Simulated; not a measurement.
# TiAl2O5 (Cmcm): the host for defect calculations, part 2 of 2

Before any defect goes in: TiAl2O5 (Cmcm) at rest, and how it screens a charge.

Plane-wave PAW DFT, PBEsol; relaxation of the host's cell and atoms (the session's first sound run).

So far. Step 3 (Dielectric tensors of the host): The principal values of the electronic dielectric tensor are 4.01, 4.04 and 4.42. The principal values of the static dielectric tensor are 9.50, 10.47 and 23.16.

## Step 6: Defect free supercell relaxed from its symmetric sites

This cell, the one that will hold the defects, is built from the relaxed host. Its coarser k-points can move the atoms a little, so it is relaxed from the symmetric sites, as the reference for the test of stability.

This step: plane-wave PAW DFT, PBEsol; relaxation of the defect-free supercell from its symmetric sites.

pristine.symmetric/input.yaml

```yaml
crystal:
  lattice:
    - [0.0, 9.3604651523, 9.6414948384]
    - [7.2076893732, 0.0, 19.2829896768]
    - [7.2076893732, 18.7209303047, 0.0]
  atoms:
    - { symbol: Ti, position: [0.4674427589, 0.3912786206, 0.1087213794] }
    - { symbol: Ti, position: [0.4674427589, 0.3912786206, 0.3587213794] }
    - { symbol: Ti, position: [0.9674427589, 0.1412786206, 0.1087213794] }
    - { symbol: Ti, position: [0.9674427589, 0.1412786206, 0.3587213794] }
    - { symbol: Ti, position: [0.0325572411, 0.3587213794, 0.1412786206] }
    - { symbol: Ti, position: [0.0325572411, 0.3587213794, 0.3912786206] }
    - { symbol: Ti, position: [0.5325572411, 0.1087213794, 0.1412786206] }
    - { symbol: Ti, position: [0.5325572411, 0.1087213794, 0.3912786206] }
    - { symbol: Al, position: [0.2923063359, 0.3257719296, 0.1742280704] }
    - { symbol: Al, position: [0.2923063359, 0.3257719296, 0.4242280704] }
    - { symbol: Al, position: [0.7923063359, 0.0757719296, 0.1742280704] }
    - { symbol: Al, position: [0.7923063359, 0.0757719296, 0.4242280704] }
    - { symbol: Al, position: [0.2076936641, 0.4242280704, 0.0757719296] }
    - { symbol: Al, position: [0.2076936641, 0.4242280704, 0.3257719296] }
    - { symbol: Al, position: [0.7076936641, 0.1742280704, 0.0757719296] }
    - { symbol: Al, position: [0.7076936641, 0.1742280704, 0.3257719296] }
    - { symbol: Al, position: [0.0984561408, 0.228846832, 0.021153168] }
    - { symbol: Al, position: [0.0984561408, 0.228846832, 0.271153168] }
    - { symbol: Al, position: [0.5984561408, 0.478846832, 0.021153168] }
    - { symbol: Al, position: [0.5984561408, 0.478846832, 0.271153168] }
    - { symbol: Al, position: [0.4015438592, 0.021153168, 0.228846832] }
    - { symbol: Al, position: [0.4015438592, 0.021153168, 0.478846832] }
    - { symbol: Al, position: [0.9015438592, 0.271153168, 0.228846832] }
    - { symbol: Al, position: [0.9015438592, 0.271153168, 0.478846832] }
    - { symbol: O, position: [0.4395469591, 0.313598187, 0.186401813] }
    - { symbol: O, position: [0.4395469591, 0.313598187, 0.436401813] }
    - { symbol: O, position: [0.9395469591, 0.063598187, 0.186401813] }
    - { symbol: O, position: [0.9395469591, 0.063598187, 0.436401813] }
    - { symbol: O, position: [0.0604530409, 0.436401813, 0.063598187] }
    - { symbol: O, position: [0.0604530409, 0.436401813, 0.313598187] }
[... 220 atom lines left out ...]
    - { symbol: O, position: [0.9635376667, 0.7094294702, 0.5405705298] }
    - { symbol: O, position: [0.9635376667, 0.7094294702, 0.7905705298] }
    - { symbol: O, position: [0.0364623333, 0.7905705298, 0.7094294702] }
    - { symbol: O, position: [0.0364623333, 0.7905705298, 0.9594294702] }
    - { symbol: O, position: [0.5364623333, 0.5405705298, 0.7094294702] }
    - { symbol: O, position: [0.5364623333, 0.5405705298, 0.9594294702] }
basis:
  ecutwfc: 420
  xc_grid: 2
hamiltonian:
  xc: pbesol
kpoints:
  mp_grid: { grid: [1, 1, 1] }
scf:
  occupations: { method: fermi_dirac, width: 0.01 }
  max_iter: 80
output:
  forces: true
relax:
  f_tol: 0.01
  max_steps: 60
  escape_saddle: false
checkpoint:
  write: "../pristine.symmetric.run"
  compress: false
  write_wavefunctions: false
  write_every: 100000
```

Started as:

```bash
dft run input.yaml --threads 12 --pin off --max-ram 56524MiB --backend cuda --events-out ev --progress --plain --runs-dir out --max-vram 78GiB
```

What it wrote:

```text
[...]
Crystal: 256 atoms, lattice volume = 2601.943 Å³
Basis set: ecut = 420 eV, 50855 PW (Γ), exchange–correlation on 180×288×270 points (8 copies of the dense FFT grid, shifted against one another)
Bands: 1024, of which v1, the nominal top of the filled ones, is band 768 counted from 1 (767 counted from 0)
[...]
SCF 1 converged in 9 iterations: F = -202851.466305 eV  dr2 = 3.43e-7
[...]
relax step   1: F+E_penalty+E_count = -202851.46630460 eV  Δ(F+E_penalty+E_count) = +0.000e0 eV  max|allowed force component| = 4.789e-3 eV/Å  Δτ_max = 0.0000 Å  (9 SCF iters, dr2 threshold 2.50e-6 eV [...]
[...]
SCF iter   1: F=—  HF=-202851.466242 eV  |F-HF|=—  |Δ(HF+E_count)|=         —  Δρ=3.43e-6  dr2=3.44e-7  ethr=2.23e-11  ⟨swp⟩=1.0  Hψ=2366  notcnv=0  defer=246
[...]
SCF iter   2: F=—  HF=-202851.466305 eV  |F-HF|=—  |Δ(HF+E_count)|=   6.26e-5  Δρ=2.18e-6  dr2=1.36e-7  ethr=2.23e-11  ⟨swp⟩=2.0  Hψ=1258  notcnv=0  defer=246
[...]
SCF 2 converged in 3 iterations: F = -202851.466305 eV  dr2 = 6.65e-8
relax step   2: F+E_penalty+E_count = -202851.46630473 eV  Δ(F+E_penalty+E_count) = -1.233e-7 eV  max|allowed force component| = 4.790e-3 eV/Å  Δτ_max = 0.0000 Å  (3 SCF iters, accepted)
SCF converged after 3 iterations
[...]
```

It took 4 s on 1 × NVIDIA GB200 with 12 threads of Arm Neoverse V2, shared host; peak memory 1.8 GiB.

No atom moved by 0.005 Å in the relaxation.

## Step 7: Defect free supercell relaxed from displaced atoms

This step: plane-wave PAW DFT, PBEsol; relaxation of the defect-free supercell from random displacements, a test of the host's stability.

pristine.rattled/input.yaml, as its differences from pristine.symmetric/input.yaml of step 6:

```diff
@@ -57,6 +57,6 @@
   f_tol: 0.01
-  max_steps: 60
-  escape_saddle: false
+  max_steps: 120
+  random_displacement: { amplitude: 0.08, seed: 57 }
 checkpoint:
-  write: "../pristine.symmetric.run"
+  write: "../pristine.rattled.run"
   compress: false
```

What it wrote:

```text
[...]
Crystal: 256 atoms, lattice volume = 2601.943 Å³
Basis set: ecut = 420 eV, 50855 PW (Γ), exchange–correlation on 180×288×270 points (8 copies of the dense FFT grid, shifted against one another)
Bands: 1024, of which v1, the nominal top of the filled ones, is band 768 counted from 1 (767 counted from 0)
[...]
k-points: 1
[...]
relax step   1: F+E_penalty+E_count = -202835.98360724 eV  Δ(F+E_penalty+E_count) = +0.000e0 eV  max|allowed force component| = 4.691e0 eV/Å  Δτ_max = 0.0000 Å  (10 SCF iters, dr2 threshold 2.50e-6 eV [...]
[...]
SCF iter   2: F=—  HF=-202846.521429 eV  |F-HF|=—  |Δ(HF+E_count)|=   3.10e-1  Δρ=3.87e-3  dr2=3.94e-1  ethr=1.02e-4  ⟨swp⟩=5.0  Hψ=1205  notcnv=0  defer=249
[...]
SCF iter   7: F=-202846.414295 eV  HF=-202846.414305 eV  |F-HF|=1.05e-5  |Δ(HF+E_count)|=   4.40e-5  Δρ=5.18e-5  dr2=8.00e-5  ethr=6.51e-9  ⟨swp⟩=2.0  Hψ=3025  notcnv=0
SCF 2 converged in 7 iterations: F = -202846.414295 eV  dr2 = 8.00e-5
[...]
SCF 5 converged in 6 iterations: F = -202851.466381 eV  dr2 = 3.70e-8
[...]
relax step   5: F+E_penalty+E_count = -202851.46638084 eV  Δ(F+E_penalty+E_count) = -2.139e-4 eV  max|allowed force component| = 1.595e-3 eV/Å  Δτ_max = 0.0015 Å  (6 SCF iters, accepted)
SCF converged after 6 iterations
[...]
```

Wall time 12 s (1 × NVIDIA GB200 with 12 threads); peak memory 1.8 GiB; 34 s of CPU time.

Step by step:

```
step  energy less that of the first step (eV)  largest force component (eV/Å)
   1                                   0.0000                          4.6906
   2                                 -10.4307                          2.1895
   3                                 -15.4496                          0.1115
   4                                 -15.4826                          0.0102
   5                                 -15.4828                          0.0016
```

The relaxation ends 60 meV an atom lower than the displaced start, with a largest force component of 0.0016 eV/Å.

## Step 8: Summary of results

```
primitive cell vectors, lengths                                      : 5.015, 5.015, 9.641 Å
electronic dielectric constant                                       : principal values (4.01, 4.04, 4.42)
static dielectric constant                                           : principal values (9.50, 10.47, 23.16)
gap on the k-mesh of the response run (PBEsol)                       : 3.03 eV
supercell relaxed in its symmetry less the displaced and relaxed one : 0.000 eV
energy an atom at the zone centre alone less that on the dense mesh  : 0.000 eV
```

**Reading.** Step 7: The energy fell by 15.483 eV from the randomly displaced start; the atoms end within 0.005 Å of the sites as typed, once the mean shift is taken out. The displaced cell ends within 0.01 eV of the symmetric one relaxed in its symmetry, so no lower structure shows in this supercell. The k-mesh can miss the band edges, so this gap is an upper bound at this level. All at zero temperature.

[Logs are printed without paths, hosts, clocks, repeated set-up lines and the standing remarks that a program may print on its own settings, such as how far it seeks lower states.]

[Hosts, paths, dates, database ids (printed as entryN), source tags and the programs' standing remarks are cut or masked in the printed files.]

[Runs of the host that timed out are not shown.]

[For some hosts the program warned that the k-mesh of the response run may be too coarse for force constants and the static dielectric constant; such warnings are not always shown.]
